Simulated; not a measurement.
# KLaMgWO6 (F-43m): converging the G0W0 gap

Wanted: a G0W0 gap for KLaMgWO6 (F-43m) that is converged in bands and cutoff, or an estimate of the limit.

Program: an electronic-structure code. Level of theory: G0W0 on PBE, plane waves, PAW; PAW set soft_1. Results are calculated unless marked as measured.

## (1) The structure

It takes space group F-43m (No. 216, cubic). The conventional cell has a = 7.993 Å, b = 7.993 Å, c = 7.993 Å, α = 90.00°, β = 90.00°, γ = 90.00°. Nearest to K lie 12 O at 2.83 Å. La has 12 O at 2.83 Å nearest. Mg has 6 O at 2.06 Å nearest. Nearest to W lie 6 O at 1.94 Å. O has 1 W at 1.94 Å and 1 Mg at 2.06 Å and 2 La at 2.83 Å and 2 K at 2.83 Å nearest. Farther neighbours and most contacts between anions are not listed.

The cell and positions are those that the Materials Project relaxed with its own functionals (PBE, PBE+U or r2SCAN), kept fixed. Spin-orbit coupling is left out unless a step names it.

## (2) 115 empty bands, screening to 54 eV

G0W0 replaces the xc potential by the self-energy, built once from these orbitals. Only a window of levels is corrected, while the sums run over the empty bands that the input names. This step takes PAW set soft_1 files.

Input file input.yaml:

```yaml
crystal:
  lattice:
    - [0.0, 3.99643456, 3.99643456]
    - [3.99643456, 0.0, 3.99643456]
    - [3.99643456, 3.99643456, 0.0]
  atoms:
    - { symbol: K, position: [0.75, 0.75, 0.75] }
    - { symbol: La, position: [0.25, 0.25, 0.25] }
    - { symbol: Mg, position: [0.0, 0.0, 0.0] }
    - { symbol: W, position: [0.5, 0.5, 0.5] }
    - { symbol: O, position: [0.74286857, 0.25713143, 0.25713143] }
    - { symbol: O, position: [0.25713143, 0.74286857, 0.74286857] }
    - { symbol: O, position: [0.74286857, 0.74286857, 0.25713143] }
    - { symbol: O, position: [0.25713143, 0.25713143, 0.74286857] }
    - { symbol: O, position: [0.25713143, 0.74286857, 0.25713143] }
    - { symbol: O, position: [0.74286857, 0.25713143, 0.74286857] }
kpoints:
  mp_grid: { grid: [4, 4, 4] }
hamiltonian:
  xc: pbe
  pseudopotentials: { kind: paw, paw: { folder: soft_1 } }
scf:
  occupations: { method: fixed }
gw:
  n_empty_bands: 115
  ecut_chi: 54
  qp_bands: [v3, c3]
  qp_kpoints: band_edges
  screening: { model: contour_deformation }
```

Command:

```bash
$ dft run input.yaml --threads 2 --pin off --max-ram 92160MiB --backend cuda --events-out ev --progress --plain --runs-dir out --devices 1 --max-vram 13GiB
```

Numbers of over 12 decimals in the logs are rounded to 6 here.

The program printed:

```text
GPUs: using 1 of 1 available (devices: 1).
Engine: dft, x86_64-unknown-linux-gnu
Pseudopotentials: kind: paw
Pseudopotential: K, paw, valence charge 9, recommended cutoff 420 eV (normal), soft_1/K.paw
Pseudopotential: La, paw, valence charge 11, recommended cutoff 420 eV (normal), soft_1/La.paw
Pseudopotential: Mg, paw, valence charge 10, recommended cutoff 420 eV (normal), soft_1/Mg.paw
Pseudopotential: W, paw, valence charge 14, recommended cutoff 420 eV (normal), soft_1/W.paw
Pseudopotential: O, paw, valence charge 6, recommended cutoff 420 eV (normal), soft_1/O.paw
Functional definition: PBE
  parameter kappa = 0.804
  parameter beta = 0.066725
  exchange = pbe_x(kappa = kappa, mu = beta*pi^2/3)
  correlation = pbe_c(beta = beta)
device memory: the entry about to start is reckoned to put 1.9 GiB on a device that reports 40.1 GiB free (of which the cap on the GPU budget leaves the run 13.0 GiB)
GPU FFT provider: cuFFT
GPU libraries: cuBLAS 13.8.2, cuFFT 12.4.0, cuSOLVER 12.3.4
Crystal: 10 atoms, lattice volume = 127.658 Å³
Basis set: ecut = 420 eV, 2445 PW (Γ)
Bands: 50, of which v1, the nominal top of the filled ones, is band 40 counted from 1 (39 counted from 0)
Symmetry: 24 space group operations
Space group: F-43m (ITA 216), of the structure as read, at distance tolerance 5.0e-5 Å
k-points: 8 of 64 (time reversal used)
Non-local potential: K, projectors of the file, l = 0: 3, l = 1: 2, l = 2: 2
Non-local potential: La, projectors of the file, l = 0: 3, l = 1: 2, l = 2: 2, l = 3: 3
Non-local potential: Mg, projectors of the file, l = 0: 3, l = 1: 2, l = 2: 1
Non-local potential: W, projectors of the file, l = 0: 3, l = 1: 2, l = 2: 2, l = 3: 1
Non-local potential: O, projectors of the file, l = 0: 2, l = 1: 2, l = 2: 1
PAW form: soft (Blöchl's): semilocal exchange-correlation on the pseudo side does not see the compensation charge
PAW one-centre angular grid: K, 110 points (default); XC on 64 Gauss nodes
PAW one-centre angular grid: La, 590 points (default); XC on 64 Gauss nodes
PAW one-centre angular grid: Mg, 110 points (default); XC on 64 Gauss nodes
PAW one-centre angular grid: W, 590 points (default); XC on 64 Gauss nodes
PAW one-centre angular grid: O, 110 points (default); XC on 64 Gauss nodes
Initial density: superposition of atomic densities (chi_scale 0.1, normalization cell, long waves kept (reshape's long-wave potential 0.01 eV rms))
Initial wavefunctions: pseudopotential atomic-orbital guess
GPU buffer pool allocated for 64000 grid points (all kernels)
GPU transforms: local potential and band sums: pruned to the plane-wave sphere, on 40×40×40
Functional: x = pbe(κ = 0.804, μ = 0.219515), c = pbe(β = 0.066725)
SCF iter   1: F=—  HF=-23517.707006 eV  |F-HF|=—  |Δ(HF+E_count)|=         —  Δρ=8.23e-2  dr2=1.72e1  ethr=3.10e-3  ⟨swp⟩=4.0  Hψ=1317  notcnv=0  defer=24
preconditioner: auto → Resta (q_TF=auto, 2.524 Å⁻¹)  ε∞=7.1  [insulator: Δε(μ)=1.737 eV  Ē_g=10.280 eV  n_scr=26 (ndim 8)  ℏωp=25.5 eV  f_vac=0.000  ε∞_Penn≈7.1]
SCF iter   2: F=—  HF=-23513.959076 eV  |F-HF|=—  |Δ(HF+E_count)|=    3.75e0  Δρ=3.70e-2  dr2=2.18e0  ethr=3.10e-3  ⟨swp⟩=2.6  Hψ=833  notcnv=0  defer=27
SCF iter   3: F=—  HF=-23513.545686 eV  |F-HF|=—  |Δ(HF+E_count)|=   4.13e-1  Δρ=1.29e-2  dr2=2.20e-1  ethr=2.73e-3  ⟨swp⟩=4.5  Hψ=1172  notcnv=0  defer=33
SCF iter   4: F=—  HF=-23513.536643 eV  |F-HF|=—  |Δ(HF+E_count)|=   9.04e-3  Δρ=5.95e-3  dr2=5.09e-2  ethr=2.75e-4  ⟨swp⟩=3.1  Hψ=713  notcnv=0  defer=28
SCF iter   5: F=—  HF=-23513.536468 eV  |F-HF|=—  |Δ(HF+E_count)|=   1.76e-4  Δρ=2.18e-3  dr2=1.06e-2  ethr=6.37e-5  ⟨swp⟩=3.5  Hψ=596  notcnv=0  defer=59
SCF iter   6: F=—  HF=-23513.535415 eV  |F-HF|=—  |Δ(HF+E_count)|=   1.05e-3  Δρ=5.08e-4  dr2=6.67e-4  ethr=1.33e-5  ⟨swp⟩=2.2  Hψ=581  notcnv=0  defer=56
SCF iter   7: F=—  HF=-23513.535389 eV  |F-HF|=—  |Δ(HF+E_count)|=   2.61e-5  Δρ=1.58e-4  dr2=7.00e-5  ethr=8.33e-7  ⟨swp⟩=2.6  Hψ=662  notcnv=0  defer=60
SCF iter   8: F=—  HF=-23513.535374 eV  |F-HF|=—  |Δ(HF+E_count)|=   1.43e-5  Δρ=3.63e-5  dr2=3.30e-6  ethr=8.75e-8  ⟨swp⟩=2.1  Hψ=638  notcnv=0  defer=60
SCF iter   9: F=—  HF=-23513.535374 eV  |F-HF|=—  |Δ(HF+E_count)|=   4.39e-7  Δρ=1.36e-5  dr2=4.97e-7  ethr=4.13e-9  ⟨swp⟩=2.1  Hψ=696  notcnv=0  defer=59
SCF iter  10: F=-23513.535374 eV  HF=-23513.535374 eV  |F-HF|=6.49e-9  |Δ(HF+E_count)|=   3.33e-9  Δρ=2.81e-6  dr2=1.44e-8  ethr=1.25e-10  ⟨swp⟩=9.2  Hψ=1503  notcnv=0
SCF 1 converged in 10 iterations: F = -23513.535374 eV  dr2 = 1.44e-8
  greatest PAW one-centre occupation: 1.000 electrons in one spin orbital (limit 2), on the Mg atom at site 2 (counted from 0), in its partial waves of l = 0
device memory: the entry about to start is reckoned to put 2.4 GiB on a device that reports 40.1 GiB free (of which the cap on the GPU budget leaves the run 13.0 GiB)
NSCF: frozen V_eff on 8 k-points
the band table was solved once the SCF had ended and its energy, with any forces and stress, was formed, with the checks that follow a solve (1422 applications of the Hamiltonian). They found nothing against the state; the energy, forces and stress were not computed again (output.eigenvalues in the input reference)
[...]
E_kinetic    = 1937.433901
  E_local      = -5239.686064  (includes V_loc(G=0)·N_el)
  E_nonlocal   = 583.500257
  E_hartree    = 1910.628454
  E_xc         = -1003.172765
  E_vxc        = -1125.381312  (∫ρ·V_xc dr)
  E_paw        = -16052.233158  (= ΣΔE_a)
  E_vpaw       = -565.993619  (= ΣTr[D̂ρ^β])
  E_aug_tail   = 0.004767  (compensation charges beyond the density's cutoff)
  E_ewald      = -5650.010765
  E_smearing   = -0.000000  (= −TS)
  E_closure    = 0.000000  (closes the sum)
  Σ components = -23513.535374   (vs F -23513.535374, Δ=0.00e0)
--- Band table (eV; the first three rows and the last of 8) ---
  k-point 0: bands = [... 36 lower, 8.6172, 9.1109, 9.1109, 9.1109, 11.8624, 11.8624, 11.8624, 12.3522, ... 6 higher]
  k-point 1: bands = [... 36 lower, 8.4955, 8.8180, 8.8180, 8.9702, 11.9704, 12.0479, 12.0479, 12.3413, ... 6 higher]
  k-point 2: bands = [... 36 lower, 8.3038, 8.5378, 8.5378, 8.7910, 12.0397, 12.1327, 12.1327, 12.3359, ... 6 higher]
  k-point 7: bands = [... 36 lower, 7.9633, 8.0084, 8.5158, 8.7531, 12.0032, 12.2586, 12.2680, 12.2914, ... 6 higher]
--- G₀W₀: contour deformation, 6 samples at zero and on the imaginary axis and 1 off it, 64 q-points, 115 empty bands' worth ---
  eigenvalues of the whole cell's RPA ε∞ on this k-mesh (on a slab, of 1 + 4πα/V) = 4.7250, 4.7250, 4.7250; static W/v taken at q = 0 is 0.211639
  bands read: the sum over 155 bands ends inside a degenerate multiplet in 1 slot, whose members it reads at an even weight; the widest, k=0: bands 154 to 156 (counted from 1) at 2/3 each
  gw.qp_kpoints: band_edges: 8 of 8 stored k-points solved, in 1 pass; an edge of the gap read off the rows below is read off those points alone
  `?` marks the rows in doubt; gw_qp.tsv's column doubts and the gw_qp event give each row's grounds
    ik  band        ε_KS         Σx   Σc(E_QP)       V_xc       Z   E_QP_lin       E_QP  E_QP is
     0    38      9.1109   -25.9878     4.9359   -20.9312  0.7347     8.9900     8.9903  root
     0    39      9.1109   -25.9878     4.9359   -20.9312  0.7347     8.9900     8.9903  root
     0    40      9.1109   -25.9878     4.9359   -20.9312  0.7347     8.9900     8.9903  root
     0    41     11.8624   -14.8840    -4.1728   -20.6840  0.7761    13.5418    13.4897  root
     0    42     11.8624   -14.8840    -4.1728   -20.6840  0.7761    13.5418    13.4897  root
     0    43     11.8624   -14.8840    -4.1728   -20.6840  0.7761    13.5418    13.4897  root
     1    38      8.8180   -25.6472     4.9688   -20.4963  0.7331     8.6353     8.6359  root
     1    39      8.8180   -25.6472     4.9688   -20.4963  0.7331     8.6353     8.6359  root
     1    40      8.9702   -25.8586     4.9956   -20.7049  0.7324     8.8115     8.8120  root
     1    41     11.9704   -16.5985    -5.6378   -24.5889  0.7466    14.5537    14.3230  root ?
     1    42     12.0479   -16.3914    -5.5500   -24.2497  0.7483    14.5649    14.3561  root ?
     1    43     12.0479   -16.3914    -5.5500   -24.2497  0.7483    14.5649    14.3561  root ?
     2    38      8.5378   -25.6033     4.9774   -20.4192  0.7326     8.3302     8.3311  root
     2    39      8.5378   -25.6033     4.9774   -20.4192  0.7326     8.3302     8.3311  root
     2    40      8.7910   -25.7285     5.1270   -20.3784  0.7283     8.5669     8.5679  root
     2    41     12.0397   -17.9321    -6.9329   -27.7546  0.7231    15.3253    14.9293  root ?
     2    42     12.1327   -17.6988    -7.0476   -27.6851  0.7223    15.4447    15.0713  root ?
     2    43     12.1327   -17.6988    -7.0476   -27.6851  0.7223    15.4447    15.0713  root ?
     3    38      8.6920   -25.6979     5.0170   -20.4790  0.7323     8.4892     8.4900  root
     3    39      8.6920   -25.6979     5.0170   -20.4790  0.7323     8.4892     8.4900  root
     3    40      9.0870   -25.8974     4.9307   -20.8347  0.7350     8.9547     8.9550  root
     3    41     11.7173   -15.1400    -4.7443   -21.7999  0.7694    13.7210    13.6329  root
     3    42     12.2059   -18.6750    -7.8870   -29.6425  0.7079    15.8835    15.2864  root ?
     3    43     12.2059   -18.6750    -7.8870   -29.6425  0.7079    15.8835    15.2864  root ?
     4    38      8.2744   -25.1024     5.0707   -19.7569  0.7252     7.9979     7.9997  root
     4    39      8.4588   -25.6910     5.0594   -20.3994  0.7314     8.2255     8.2267  root
     4    40      8.8892   -25.6491     4.9663   -20.5081  0.7326     8.7139     8.7145  root
     4    41     11.8892   -16.6521    -5.8245   -24.9048  0.7455    14.5739    14.3174  root ?
     4    42     12.2430   -19.6854    -9.2681   -32.2711  0.6894    16.4753    15.5606  root ?
     4    43     12.2510   -19.5667    -9.2570   -32.1200  0.6892    16.4572    15.5473  root ?
     5    38      8.4686   -25.2691     4.9724   -20.0748  0.7291     8.2456     8.2467  root
     5    39      8.5661   -25.4027     5.0032   -20.1709  0.7311     8.3364     8.3375  root
     5    40      8.7821   -25.5625     5.0318   -20.3258  0.7298     8.5763     8.5772  root
     5    41     12.0343   -18.2124    -7.1868   -28.4271  0.7185    15.4852    15.0621  root ?
     5    42     12.1774   -18.5642    -7.7315   -29.3633  0.7110    15.8080    15.2450  root ?
     5    43     12.2068   -17.5987    -6.9637   -27.3702  0.7220    15.4162    15.0146  root ?
     6    38      8.3437   -25.7994     5.0408   -20.5242  0.7327     8.1082     8.1093  root
     6    39      8.3437   -25.7994     5.0408   -20.5242  0.7327     8.1082     8.1093  root
     6    40      9.0683   -25.8266     4.9496   -20.7234  0.7351     8.9143     8.9148  root
     6    41     11.6354   -15.4390    -5.0713   -22.5882  0.7655    13.8287    13.7133  root ?
     6    42     12.2763   -20.3316   -10.6172   -34.3836  0.6727    16.9440    15.7111  root ?
     6    43     12.2848   -20.3685   -10.2999   -34.0855  0.6758    16.8703    15.7019  root ?
     7    38      8.0084   -24.8790     5.2116   -19.3396  0.7170     7.6777     7.6806  root
     7    39      8.5158   -25.3569     4.9407   -20.2065  0.7314     8.3052     8.3061  root
     7    40      8.7531   -25.4499     4.9971   -20.2459  0.7306     8.5453     8.5462  root
     7    41     12.0032   -18.3404    -7.2174   -28.6036  0.7179    15.4914    15.0490  root ?
     7    42     12.2586   -18.2452    -7.4725   -28.6635  0.7116    15.7159    15.2044  root ?
     7    43     12.2680   -20.3286   -10.1909   -33.9462  0.6781    16.8371    15.6947  root ?
[key lines of the parts left out:]
SCF converged after 10 iterations
Free energy (F): -23513.535374 eV
Fermi energy:    9.110940 eV
```

The job ended after 12 s (1 × NVIDIA H100 80GB HBM3 (shared by 6 runs) with 2 threads of AMD EPYC 7R13 (Zen 3), shared host; peak memory 1.2 GiB; 10 s of CPU time).

Reading the cycles: dr2 is the Hartree energy of the density residual (eV), the measure of convergence; HF is the Harris–Foulkes estimate of the energy, which meets the free energy F at convergence.

This step gave:

| Quantity | Value |
| --- | --- |
| bands summed | 155 |
| RPA ε∞ on this mesh (eigenvalues) | 4.725, 4.725, 4.725 |
| plane waves in the screening matrix | 113 |
| q-points in the mesh | 64 |
| G0W0 gap on the mesh | 4.499 eV |
| k of the valence top | 0, 0, 0 |
| k of the conduction bottom | 0, 0, 0 |
| starting gap on the mesh | 2.524 eV |
| Z at the valence top | 0.7347 |
| Z at the conduction bottom | 0.7761 |
| least direct G0W0 gap on the computed points | 4.499 eV |

The gap on the mesh goes from 2.52 eV to 4.50 eV, a correction of +1.97 eV, though a band edge has moved to another state.

## (3) 325 empty bands, screening to 108 eV

Another rung: the empty bands reach about as high as the screening cutoff, so the two stay in balance.

input.yaml, as its differences from that of step 2:

```diff
@@ -24,4 +24,4 @@
 gw:
-  n_empty_bands: 115
-  ecut_chi: 54
+  n_empty_bands: 325
+  ecut_chi: 108
   qp_bands: [v3, c3]
```

The program printed:

```text
GPUs: using 1 of 1 available (devices: 1).
[...]
GPU FFT provider: cuFFT
GPU libraries: cuBLAS 13.8.2, cuFFT 12.4.0, cuSOLVER 12.3.4
Crystal: 10 atoms, lattice volume = 127.658 Å³
Basis set: ecut = 420 eV, 2445 PW (Γ)
Bands: 50, of which v1, the nominal top of the filled ones, is band 40 counted from 1 (39 counted from 0)
Symmetry: 24 space group operations
[...]
k-points: 8 of 64 (time reversal used)
[...]
GPU buffer pool allocated for 64000 grid points (all kernels)
[...]
SCF iter   1: F=—  HF=-23517.707006 eV  |F-HF|=—  |Δ(HF+E_count)|=         —  Δρ=8.23e-2  dr2=1.72e1  ethr=3.10e-3  ⟨swp⟩=4.0  Hψ=1317  notcnv=0  defer=24
[...]
SCF iter  10: F=-23513.535374 eV  HF=-23513.535374 eV  |F-HF|=6.49e-9  |Δ(HF+E_count)|=   3.33e-9  Δρ=2.81e-6  dr2=1.44e-8  ethr=1.25e-10  ⟨swp⟩=9.2  Hψ=1503  notcnv=0
SCF 1 converged in 10 iterations: F = -23513.535374 eV  dr2 = 1.44e-8
[...]
NSCF: frozen V_eff on 8 k-points
[...]
G₀W₀ screening: q 1/8
[... further progress lines ...]
[...]
SCF converged after 10 iterations
Free energy (F): -23513.535374 eV
[...]
Internal energy: -23513.535374 eV  (E = F + TS)
E sigma→0 (E₀):  -23513.535374 eV
Fermi energy:    9.110940 eV
[...]
--- Band table (eV; the first three rows and the last of 8) ---
  k-point 0: bands = [... 36 lower, 8.6172, 9.1109, 9.1109, 9.1109, 11.8624, 11.8624, 11.8624, 12.3522, ... 6 higher]
[...]
0    42     11.8624   -14.8840    -4.5596   -20.6840  0.7691    13.1307    13.1028  root
     0    43     11.8624   -14.8840    -4.5596   -20.6840  0.7691    13.1307    13.1028  root
     1    38      8.8180   -25.6472     4.7259   -20.4963  0.7251     8.3893     8.3930  root
     1    39      8.8180   -25.6472     4.7259   -20.4963  0.7251     8.3893     8.3930  root
[...]
1    41     11.9704   -16.5985    -6.0121   -24.5889  0.7386    14.0844    13.9488  root ?
     1    42     12.0479   -16.3914    -5.9312   -24.2497  0.7403    14.0984    13.9750  root ?
     1    43     12.0479   -16.3914    -5.9312   -24.2497  0.7403    14.0984    13.9750  root ?
[...]
2    41     12.0397   -17.9321    -7.3993   -27.7546  0.7143    14.8096    14.4629  root ?
     2    42     12.1327   -17.6988    -7.5547   -27.6851  0.7134    14.9254    14.5643  root ?
     2    43     12.1327   -17.6988    -7.5547   -27.6851  0.7134    14.9254    14.5643  root ?
[...]
3    42     12.2059   -18.6750    -8.2663   -29.6425  0.6983    15.3367    14.9070  root ?
     3    43     12.2059   -18.6750    -8.2663   -29.6425  0.6983    15.3367    14.9070  root ?
[...]
6    41     11.6354   -15.4390    -5.4723   -22.5882  0.7585    13.3799    13.3123  root
[...]
6    43     12.2848   -20.3685   -10.5973   -34.0855  0.6653    16.2596    15.4045  root ?
     7    38      8.0084   -24.8790     5.0079   -19.3396  0.7096     7.4689     7.4769  root
     7    39      8.5158   -25.3569     4.6995   -20.2065  0.7237     8.0606     8.0649  root
     7    40      8.7531   -25.4499     4.7632   -20.2459  0.7226     8.3081     8.3123  root
     7    41     12.0032   -18.3404    -7.7028   -28.6036  0.7089    14.9624    14.5637  root ?
     7    42     12.2586   -18.2452    -7.9026   -28.6635  0.7023    15.1869    14.7743  root ?
     7    43     12.2680   -20.3286   -10.4933   -33.9462  0.6677    16.2266    15.3923  root ?
```

It took 15 s on 1 × NVIDIA H100 80GB HBM3 (shared by 6 runs) with 2 threads; peak memory 1.5 GiB; 17 s of CPU time.

Numbers from this step:

* bands summed: 365
* RPA ε∞ on this mesh (eigenvalues): 4.680, 4.680, 4.680
* plane waves in the screening matrix: 331
* q-points in the mesh: 64
* G0W0 gap on the mesh: 4.363 eV
* k of the valence top: 0, 0, 0
* k of the conduction bottom: 0, 0, 0
* starting gap on the mesh: 2.524 eV
* Z at the valence top: 0.7262
* Z at the conduction bottom: 0.7691
* least direct G0W0 gap on the computed points: 4.363 eV

Against the run with 4×4×4 mesh, 115 empty bands, screening to 54 eV, PAW set soft_1 files, the gap moves by −0.14 eV.

## (4) 700 empty bands, screening to 180 eV

input.yaml, as its differences from that of step 3:

```diff
@@ -24,4 +24,4 @@
 gw:
-  n_empty_bands: 325
-  ecut_chi: 108
+  n_empty_bands: 700
+  ecut_chi: 180.0
   qp_bands: [v3, c3]
```

The program printed:

```text
GPUs: using 1 of 1 available (devices: 1).
[...]
GPU FFT provider: cuFFT
GPU libraries: cuBLAS 13.8.2, cuFFT 12.4.0, cuSOLVER 12.3.4
Crystal: 10 atoms, lattice volume = 127.658 Å³
Basis set: ecut = 420 eV, 2445 PW (Γ)
Bands: 50, of which v1, the nominal top of the filled ones, is band 40 counted from 1 (39 counted from 0)
Symmetry: 24 space group operations
[...]
k-points: 8 of 64 (time reversal used)
[...]
7    39      8.5158   -25.3569     4.4870   -20.2065  0.7188     7.8426     7.8525  root
     7    40      8.7531   -25.4499     4.5500   -20.2459  0.7176     8.0895     8.0991  root
     7    41     12.0032   -18.3404    -7.8443   -28.6036  0.7049    14.7432    14.4222  root ?
     7    42     12.2586   -18.2452    -8.0335   -28.6635  0.6980    14.9674    14.6434  root ?
     7    43     12.2680   -20.3286   -10.6409   -33.9462  0.6630    16.0047    15.2446  root ?
[key lines of the parts left out:]
SCF converged after 10 iterations
Free energy (F): -23513.535374 eV
Fermi energy:    9.110940 eV
```

Run time: 23 s. Hardware: 1 × NVIDIA H100 80GB HBM3 (shared by 6 runs) with 2 threads; peak memory 2.2 GiB; 35 s of CPU time.

This step gave:

* bands summed: 740
* RPA ε∞ on this mesh (eigenvalues): 4.670, 4.670, 4.670
* plane waves in the screening matrix: 725
* G0W0 gap on the mesh: 4.392 eV
* k of the valence top: 0, 0, 0
* k of the conduction bottom: 0, 0, 0
* starting gap on the mesh: 2.524 eV
* least direct G0W0 gap on the computed points: 4.392 eV

Against the run with 4×4×4 mesh, 325 empty bands, screening to 108 eV, PAW set soft_1 files, the gap moves by +0.03 eV.

(Part 1 of 2 ends here.)

[Paths, hosts, dates, memory and timing lines, banners, echoed tables and standing remarks are left out of the program output.]

[Logs are printed without paths, hosts, clocks, repeated set-up lines and the standing remarks that a program may print on its own settings, such as how far it seeks lower states.]

[Runs of the session that timed out or met a known fault of the program may be left out.]

[Cells called generated may have been cut or substituted from an entry of the Crystallography Open Database or the Materials Project.]

[Hosts, paths, dates, database ids (printed as entryN), source tags and the programs' standing remarks are cut or masked in the printed files.]
